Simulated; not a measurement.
**TaN (P-6m2): phonon inputs changed**

Which inputs matter for the phonons of TaN (P-6m2), and which break the run?

Program: an electronic-structure code. Level of theory: DFT r2SCAN, scalar-relativistic, plane waves, PAW. Results are calculated unless marked as measured.

## (1) The starting structure

The structure is hexagonal, space group P-6m2 (No. 187). The conventional cell has a = 2.936 Å, b = 2.936 Å, c = 2.885 Å, α = 90.00°, β = 90.00°, γ = 120.00°. Ta has 6 N at 2.23 Å nearest. N has 6 Ta at 2.23 Å nearest. Farther neighbours and most contacts between anions are not listed.

## (2) Linear response at the zone centre

The cell comes from relaxations at this level that are not shown. The zone centre comes first: it holds the modes that light can see, as far as symmetry allows. No field response is asked, since the mesh shows no gap.

Contents of input.yaml:

```yaml
crystal:
  lattice:
    - [2.9360779998, 0.0, 0.0]
    - [-1.4680389999, 2.5427181353, 0.0]
    - [0.0, 0.0, 2.8845931663]
  atoms:
    - { symbol: Ta, position: [0.3333333333, 0.6666666667, 0.5] }
    - { symbol: "N", position: [0.0, 0.0, 0.0] }
kpoints:
  mp_grid: { grid: [15, 15, 16] }
hamiltonian:
  xc: r2scan
scf:
  occupations: { method: methfessel_paxton, width: 0.15 }
output:
  eigenvalues: true
phonons:
  method: dfpt
```

On the command line:

```sh
$ dft run input.yaml --threads 4 --pin off --max-ram 7168MiB --backend cpu --events-out ev --progress --plain --runs-dir out
```

Numbers of over 12 decimals in the logs are rounded to 6 here.

Output:

```text
Engine: dft, aarch64-unknown-linux-gnu
Pseudopotentials: kind: paw
Pseudopotential: Ta, paw, valence charge 13, recommended cutoff 500 eV (meta_gga), Ta.paw
Pseudopotential: N, paw, valence charge 5, recommended cutoff 500 eV (meta_gga), N.paw
Functional definition: r2SCAN
  parameter k0 = 0.174
  parameter k1 = 0.065
  parameter a1 = 4.9479
  exchange = r2scan_x(k0 = k0, k1 = k1, a1 = a1)
  correlation = r2scan_c
Crystal: 2 atoms, lattice volume = 21.535 Å³
Basis set: ecut = 500 eV, 551 PW (Γ), exchange–correlation on 120×120×120 points (125 copies of the dense FFT grid, shifted against one another)
Bands: 13, of which v1, the nominal top of the filled ones, is band 9 counted from 1 (8 counted from 0)
Symmetry: 12 space group operations
k-points: 968 of 3600 (irreducible under 2 space group operations, time reversal used)
Non-local potential: Ta, projectors of the file, l = 0: 3, l = 1: 2, l = 2: 2, l = 3: 1
Non-local potential: N, projectors of the file, l = 0: 2, l = 1: 2, l = 2: 1
PAW form: soft (Blöchl's): semilocal exchange-correlation on the pseudo side does not see the compensation charge
PAW frozen core: Ta, regenerated for the run's functional (the file was generated under x = pbe(κ = 0.804, μ = 0.219515), c = pbe(β = 0.066725))
PAW frozen core: N, regenerated for the run's functional (the file was generated under x = pbe(κ = 0.804, μ = 0.219515), c = pbe(β = 0.066725))
PAW one-centre angular grid: Ta, 590 points (default); XC on 160 Gauss nodes
PAW one-centre angular grid: N, 302 points (default); XC on 160 Gauss nodes
Initial density: superposition of atomic densities (neutral atoms: chi_scale 0, normalization atom), corrected by the library's trained network
Initial wavefunctions: pseudopotential atomic-orbital guess
Functional: x = r2scan, c = r2scan; τ floored in thin density (d = 2e-4 eV/Å³)
SCF iter   1: F=—  HF=-10331.701524 eV  |F-HF|=—  |Δ(HF+E_count)|=         —  Δρ=1.11e-2  dr2=9.13e-3  dr2_τ=1.21e-1  ethr=1.77e-3  ⟨swp⟩=5.6  Hψ=66546  notcnv=0
preconditioner: auto → none  [insulator: Δε(μ)=0.125 eV  Ē_g=11.689 eV  σ=0.150 eV  W_gap=0.64  n_scr=8 (ndim 8)  ℏωp=25.3 eV  f_vac=0.000  D(μ)=0.06/eV (n_scr^D=0)  ε∞_Penn≈5.7]
SCF iter   2: F=—  HF=-10331.801698 eV  |F-HF|=—  |Δ(HF+E_count)|=   1.00e-1  S|Δr|=    0.00e0  Δρ=7.50e-3  dr2=6.42e-3  dr2_τ=4.90e-4  ethr=5.07e-5  ⟨swp⟩=2.3  Hψ=31231  notcnv=0
SCF iter   3: F=—  HF=-10331.805011 eV  |F-HF|=—  |Δ(HF+E_count)|=   3.31e-3  S|Δr|=    0.00e0  Δρ=4.79e-3  dr2=4.28e-3  dr2_τ=6.10e-4  ethr=3.57e-5  ⟨swp⟩=2.0  Hψ=17421  notcnv=0
SCF iter   4: F=—  HF=-10331.804385 eV  |F-HF|=—  |Δ(HF+E_count)|=   6.26e-4  S|Δr|=    0.00e0  Δρ=2.14e-3  dr2=1.03e-3  dr2_τ=6.38e-5  ethr=2.38e-5  ⟨swp⟩=1.8  Hψ=14882  notcnv=0
SCF iter   5: F=—  HF=-10331.804217 eV  |F-HF|=—  |Δ(HF+E_count)|=   1.68e-4  S|Δr|=    0.00e0  Δρ=1.65e-4  dr2=5.62e-6  dr2_τ=4.85e-7  ethr=5.70e-6  ⟨swp⟩=2.0  Hψ=15992  notcnv=0
SCF iter   6: F=—  HF=-10331.804217 eV  |F-HF|=—  |Δ(HF+E_count)|=   5.67e-7  S|Δr|=    0.00e0  Δρ=6.89e-5  dr2=1.02e-6  dr2_τ=6.25e-8  ethr=3.12e-8  ⟨swp⟩=2.3  Hψ=17312  notcnv=0
SCF iter   7: F=—  HF=-10331.804218 eV  |F-HF|=—  |Δ(HF+E_count)|=   6.17e-7  S|Δr|=    0.00e0  Δρ=1.56e-5  dr2=5.46e-8  dr2_τ=3.84e-9  ethr=5.65e-9  ⟨swp⟩=2.5  Hψ=16855  notcnv=0
SCF iter   8: F=—  HF=-10331.804218 eV  |F-HF|=—  |Δ(HF+E_count)|=   2.30e-9  S|Δr|=    0.00e0  Δρ=2.67e-6  dr2=1.62e-9  dr2_τ=9.31e-11  ethr=3.03e-10  ⟨swp⟩=2.2  Hψ=16500  notcnv=0
SCF iter   9: F=—  HF=-10331.804218 eV  |F-HF|=—  |Δ(HF+E_count)|=  4.91e-11  S|Δr|=    0.00e0  Δρ=7.55e-7  dr2=1.23e-10  dr2_τ=6.85e-12  ethr=9.00e-12  ⟨swp⟩=2.4  Hψ=18468  notcnv=0
SCF iter  10: F=-10331.804218 eV  HF=-10331.804218 eV  |F-HF|=7.28e-12  |Δ(HF+E_count)|=  1.82e-12  S|Δr|=    0.00e0  Δρ=1.96e-8  dr2=4.63e-14  dr2_τ=1.74e-14  ethr=1.00e-12  ⟨swp⟩=4.8  Hψ=60811  notcnv=0
SCF 1 converged in 10 iterations: F = -10331.804218 eV  dr2 = 4.63e-14
  greatest PAW one-centre occupation: 0.998 electrons in one spin orbital (limit 2), on the Ta atom at site 0 (counted from 0), in its partial waves of l = 0
DFPT response loops at Γ: preconditioner auto → Kerker (q_TF=auto, 2.648 Å⁻¹) (partly filled bands, converged f_vac=0.000); β = 1.00, the filter's whole step (`scf.mixing.beta` (0.50) is not read by the response loops under this deck's `scf.mixing.preconditioner`; to damp them name `kerker` or `kerker_dos`, under which they read `scf.mixing.beta`, and type it under 1.00, their step now; both keys bind the ground state too); Broyden in place of MSR1
SCF converged after 10 iterations
Stability not checked: this state was not tested for a lower state beside it, because cold or Methfessel-Paxton smearing, or corrected tetrahedra, fill the levels in a way that the test cannot read (fill_not_monotonic; see scf.lower_state_search)
Free energy (F): -10331.804218 eV
Harris-Foulkes:  -10331.804218 eV  (|F-HF|=7.28e-12)
Internal energy: -10331.804165 eV  (E = F + TS)
E sigma→0 (E₀):  -10331.804205 eV
Entropy (-TS):   -0.000053 eV (-0.027 meV/atom)
Fermi energy:    20.255238 eV
--- Per-component energies (eV) ---
  E_band       = -67.986973
  E_kinetic    = 501.387830
  E_local      = -603.177724  (includes V_loc(G=0)·N_el)
  E_nonlocal   = 59.441538
  E_hartree    = 203.849285
  E_xc         = -265.848543
  E_vxc        = -308.556179  (∫ρ·V_xc dr)
  E_paw        = -8552.172331  (= ΣΔE_a)
  E_vpaw       = -140.607075  (= ΣTr[D̂ρ^β])
  E_aug_tail   = 0.000081  (compensation charges beyond the density's cutoff)
  E_vtau       = 15.825987  (kinetic-family band-sum trace: ∫τ·v_τ [+ j·A + Jᵃ·Aᵃ] dr)
  E_ewald      = -1674.498456
  E_core_change = -0.785845  (= ΣΔE_core)
  E_smearing   = -0.000053  (= −TS)
  E_closure    = -0.000000  (closes the sum)
  Σ components = -10331.804218   (vs F -10331.804218, Δ=0.00e0)
--- Band table (eV; the first three rows and the last of 968) ---
  k-point 0: bands = [... 5 lower, 15.4047, 15.4047, 15.8332, 17.0581, 22.7003, 23.9578, 23.9578, 24.4765]
  k-point 1: bands = [... 5 lower, 15.4379, 15.4379, 15.4637, 17.3746, 22.8511, 23.3634, 23.3634, 24.9263]
  k-point 2: bands = [... 5 lower, 14.7098, 15.5334, 15.5334, 18.0177, 22.5447, 22.5447, 23.2614, 25.3073]
  k-point 967: bands = [... 5 lower, 12.2976, 14.7309, 15.4227, 18.5484, 21.5333, 22.8054, 25.1118, 27.0559]
--- Phonons (Γ-DFPT): 4 representative perturbations + reference, on 968 of 3600 k-points (Σ response iterations 27) ---
  k mesh reduced under 2 symmetry operations, with k and −k counted as one. Each operation leaves every solved perturbation unchanged. A smaller set is not considered because the functional reads the kinetic-energy density
  ASR residual: 6.116e-4 → 0.000e0 eV/Å²; symmetrization residual: 1.128e-6 eV/Å²
  ASR residual per site (eV/Å²): 2.21e-5 6.12e-4
  Γ frequencies (cm⁻¹): 0.00 0.00 0.00 530.41 530.41 548.42
  non-analytic LO–TO correction: not included (Born effective charges unavailable; polar crystals: no LO–TO splitting at Γ)
```

The job ended after 1.8 min (4 threads of Arm Neoverse V2, shared host; peak memory 1.4 GiB; 7 min of CPU time).

Numbers from this step:

| Quantity | Value |
| --- | --- |
| volume per atom | 10.77 Å³ |
| gap on the k-mesh | 0 eV |
| sum-rule residual before enforcement | 6.12e-4 eV/Å² |
| point group | -6m2 |
| highest optical mode at the zone centre (no LO-TO term) | 548.4 cm⁻¹ |
| lowest optical zone-centre mode | 530.4 cm⁻¹ |

Patterns of degenerate modes are one choice out of their space. Modes at Γ, with each element's share of the kinetic energy:

```
mode  frequency (cm⁻¹)  symmetry  Ta %  N %
   1               0.0  acoustic    93    7
   2               0.0  acoustic    93    7
   3               0.0  acoustic    93    7
   4             530.4        E'     7   93
   5             530.4        E'     7   93
   6             548.4      A2''     7   93
```

Displacements in mode 4 (530.4 cm⁻¹), the largest set to 1:
```
Ta1  0.00 -0.08  0.00
N2   0.00  1.00  0.00
```

Displacements in mode 6 (548.4 cm⁻¹), the largest set to 1:
```
Ta1  0.00  0.00 -0.08
N2   0.00  0.00  1.00
```

Before it was imposed, the acoustic sum rule was missed by 6.1e-4 eV/Å². Small misses are needed for a sound result but don't prove that mesh and cutoff are converged. The lowest optical mode is real, 530 cm⁻¹.

## (3) Response at finite wavevector

Stability and thermal properties need the whole zone. Linear response on a 2×2×2 q mesh gives force constants as far as a supercell of that size would.

input.yaml, the sections that differ from step 2:

```yaml
kpoints:
  mp_grid: { grid: [16, 16, 16] }
phonons:
  method: dfpt
  qmesh: [2, 2, 2]
  temperatures: { t_max: 1000, t_step: 50 }
  qpath:
    path:
      - [[0.0, 0.0, 0.0], [0.5, 0.0, 0.0], [0.33333333, 0.33333333, 0.0], [0.0, 0.0, 0.0], [0.0, 0.0, 0.5], [0.5, 0.0, 0.5], [0.33333333, 0.33333333, 0.5], [0.0, 0.0, 0.5]]
      - [[0.5, 0.0, 0.5], [0.5, 0.0, 0.0]]
      - [[0.33333333, 0.33333333, 0.5], [0.33333333, 0.33333333, 0.0]]
    npoints: 10
# crystal, hamiltonian, scf, output: as in step 2
```

Output:

```text
Warning: phonons: the dynamical matrix that this run interpolates holds no multipole term above the dipole-dipole one, and a site of this crystal is no centre of inversion, so its interpolated transverse optical and acoustic branches and sound speeds can stay off near Gamma, and the density of states and the thermodynamics with them. What a run solves at a wave vector of phonons.qpoints, Gamma apart, where the deck admits one, is free of this, and under fd what a larger phonons.supercell samples
[...]
Crystal: 2 atoms, lattice volume = 21.535 Å³
Basis set: ecut = 500 eV, 551 PW (Γ), exchange–correlation on 120×120×120 points (125 copies of the dense FFT grid, shifted against one another)
Bands: 13, of which v1, the nominal top of the filled ones, is band 9 counted from 1 (8 counted from 0)
Symmetry: 12 space group operations
k-points: 1098 of 4096 (irreducible under 2 space group operations, time reversal used)
[...]
SCF iter   1: F=—  HF=-10331.701373 eV  |F-HF|=—  |Δ(HF+E_count)|=         —  Δρ=1.11e-2  dr2=9.13e-3  dr2_τ=1.21e-1  ethr=1.77e-3  ⟨swp⟩=5.7  Hψ=75317  notcnv=0
[...]
SCF iter  10: F=-10331.804137 eV  HF=-10331.804137 eV  |F-HF|=0.00e0  |Δ(HF+E_count)|=  3.64e-12  S|Δr|=    0.00e0  Δρ=2.00e-8  dr2=4.65e-14  dr2_τ=1.78e-14  ethr=1.00e-12  ⟨swp⟩=4.8  Hψ=68809  notcnv=0
the search or the solves at the SCF's close seem to have found levels that the self-consistency loop had missed (the run counts 3). By its estimate they hold under 1e-12 electrons; where the run keeps them, the occupations were computed again with them
SCF 1 converged in 10 iterations: F = -10331.804137 eV  dr2 = 4.65e-14
[...]
Basis set: ecut = 500 eV, 551 PW (Γ), exchange–correlation on 96×96×96 points (64 copies of the dense FFT grid, shifted against one another)
k-points: 270 of 4096 (time reversal used)
[...]
iter 1 solved again at ethr=1.07e-7 eV; its pass at ethr=3.10e-3 eV (dr2=1.92e-5 eV) is discarded
SCF iter   1: F=—  HF=-10331.804144 eV  |F-HF|=—  |Δ(HF+E_count)|=         —  Δρ=1.40e-6  dr2=3.67e-10  dr2_τ=6.43e-11  ethr=1.07e-7  ⟨swp⟩=3.7  Hψ=28497  notcnv=0
eigensolver tolerance schedule: the retry pair's looser diagonalisation over-reported the residual by 52347.31 of it (diagonalisation noise at an unbounded share of the residual, at the tolerance the schedule requests for it); recorded, not acted on — ethr = c·dr2/N_el stays at c = 1.0e-1
[...]
SCF iter   2: F=—  HF=-10331.804144 eV  |F-HF|=—  |Δ(HF+E_count)|=   5.68e-7  S|Δr|=    0.00e0  Δρ=1.40e-6  dr2=5.31e-10  dr2_τ=1.26e-10  ethr=2.04e-12  ⟨swp⟩=3.8  Hψ=8592  notcnv=0
[...]
SCF iter   5: F=-10331.804144 eV  HF=-10331.804144 eV  |F-HF|=1.82e-12  |Δ(HF+E_count)|=  9.09e-12  S|Δr|=    0.00e0  Δρ=5.08e-8  dr2=5.29e-13  dr2_τ=1.02e-13  ethr=1.00e-12  ⟨swp⟩=3.1  Hψ=8083  notcnv=0
SCF 2 converged in 5 iterations: F = -10331.804144 eV  dr2 = 5.29e-13
phonons: the bands overlap, so this run is a metal and interpolates without the dipole-dipole term. If the crystal is really an insulator or semiconductor, its LO-TO splitting is missing
[...]
NSCF: frozen V_eff on 270 k-points
WARN: eigensolver did not converge in 4 slots of this pass, the one above among them; of largest residual over every band (k=11): 1 band(s) unlocked (lowest unlocked band 12, counted from 0; max residual 1.19e-5 eV among the unlocked bands, 1.19e-5 eV over every band); of lowest unlocked band (k=11): band 12
[...]
SCF converged after 10 iterations
[...]
Free energy (F): -10331.804137 eV
[...]
Internal energy: -10331.804171 eV  (E = F + TS)
E sigma→0 (E₀):  -10331.804145 eV
Entropy (-TS):   0.000034 eV (0.017 meV/atom)
Fermi energy:    20.230477 eV
[...]
--- Band table (eV; the first three rows and the last of 1098) ---
  k-point 0: bands = [... 5 lower, 15.4048, 15.4048, 15.8331, 17.0582, 22.7004, 23.9578, 23.9578, 24.4764]
  k-point 1: bands = [... 5 lower, 15.4380, 15.4380, 15.4637, 17.3747, 22.8512, 23.3634, 23.3634, 24.9262]
  k-point 2: bands = [... 5 lower, 14.7098, 15.5335, 15.5335, 18.0178, 22.5446, 22.5446, 23.2615, 25.3072]
  k-point 1097: bands = [... 5 lower, 12.3833, 13.0986, 15.8253, 18.9898, 24.5894, 25.3627, 26.3624, 27.7682]
[...]
ASR residual: 6.112e-4 → 0.000e0 eV/Å²; symmetrization residual: 1.112e-6 eV/Å²
  ASR residual per site (eV/Å²): 2.20e-5 6.11e-4
  Γ frequencies (cm⁻¹): 0.00 0.00 0.00 530.53 530.53 547.83
--- Phonons (arbitrary-q DFPT): 4 irreducible q on the 2×2×2 mesh ---
  q = [0.0000, 0.0000, 0.0000] (star 1, of the zone-centre solve; hermiticity 1.55e-7, symmetrization 1.54e-10): -0.00 0.00 0.00 530.53 530.53 547.83
  q = [0.0000, 0.0000, -0.5000] (star 1, 4 solved perturbations in 1854 linear systems a pass and spin channel, the states on 657 of 4096 k-point pairs; hermiticity 2.46e-10, symmetrization 1.23e-10): 150.58 150.58 288.69 488.28 488.28 635.26
  q = [0.0000, -0.5000, 0.0000] (star 3, 6 solved perturbations on 657 of 4096 k-point pairs; hermiticity 4.34e-8, symmetrization 5.58e-14): 178.78 179.08 270.28 529.46 558.59 599.51
[...]
sum rule: each row above includes the acoustic sum rule's correction from the zone centre's row sums; it moved no ω² by more than (3.44 cm⁻¹)²
  mesh force constants: q→R imaginary residual 8.00e-18; ASR residual 6.112e-4 → 0.000e0 eV/Å²; symmetrization residual 3.553e-14 eV/Å²
  interpolated dispersion: 93 rows × 6 modes
  density of states and harmonic sums: on the 24×24×22 q-mesh, interpolated from the force constants of a 2×2×2 supercell (no non-analytic term)
  largest difference from the sums on the solved wave vectors: F 5.85e-2 eV, S 9.08e-5 and C_V 3.23e-5 eV/K
  zero-point energy: 0.142377 eV/cell   skipped modes (ω ≤ 0): 3   left out of the sums: 3.95e-5 of the cell's modes: C_V's classical limit lies that fraction below 3 k_B per atom; for a crystal, a wire or a layer, F and S can be off by more, and a phonons.interpolated_qmesh denser along its periods is the remedy for the sampling
```

Run time: 6.3 min. Hardware: 4 threads; peak memory 1.6 GiB; 25 min of CPU time.

Numbers from this step:

- sum-rule residual before enforcement: 6.11e-4 eV/Å²
- lowest frequency on the path: 0 cm⁻¹
- highest frequency on the path or at a solved wavevector: 635.3 cm⁻¹
- mean frequency: 382.8 cm⁻¹
- highest optical mode at the zone centre (no LO-TO term): 547.8 cm⁻¹
- lowest optical zone-centre mode: 530.5 cm⁻¹
- lowest mode on the q mesh (acoustic modes at Γ apart): 150.6 cm⁻¹
- edges of the widest gap between branches, on path and mesh: 288.7, 488.3 cm⁻¹

Frequencies (cm⁻¹) solved at each irreducible wavevector; negative means imaginary. Frequencies by wavevector, by row:

```
q in reciprocal lattice units  star  mode 1  mode 2  mode 3  mode 4  mode 5  mode 6
                        0 0 0     1       0       0       0   530.5   530.5   547.8
                     0 0 -0.5     1   150.6   150.6   288.7   488.3   488.3   635.3
                     0 -0.5 0     3   178.8   179.1   270.3   529.5   558.6   599.5
                  0 -0.5 -0.5     3     198     237   245.3   558.1     592   605.1
```

Symmetry leaves 4 wavevectors to solve. The lowest mode among them, the acoustic zeros apart, lies at q = (0, 0, -0.5) and is real, 151 cm⁻¹.

(Continued in part 2 of 3.)

[Logs are printed without paths, hosts, clocks, repeated set-up lines and the standing remarks that a program may print on its own settings, such as how far it seeks lower states.]

[Hosts, paths, dates, database ids (printed as entryN), source tags and the programs' standing remarks are cut or masked in the printed files.]
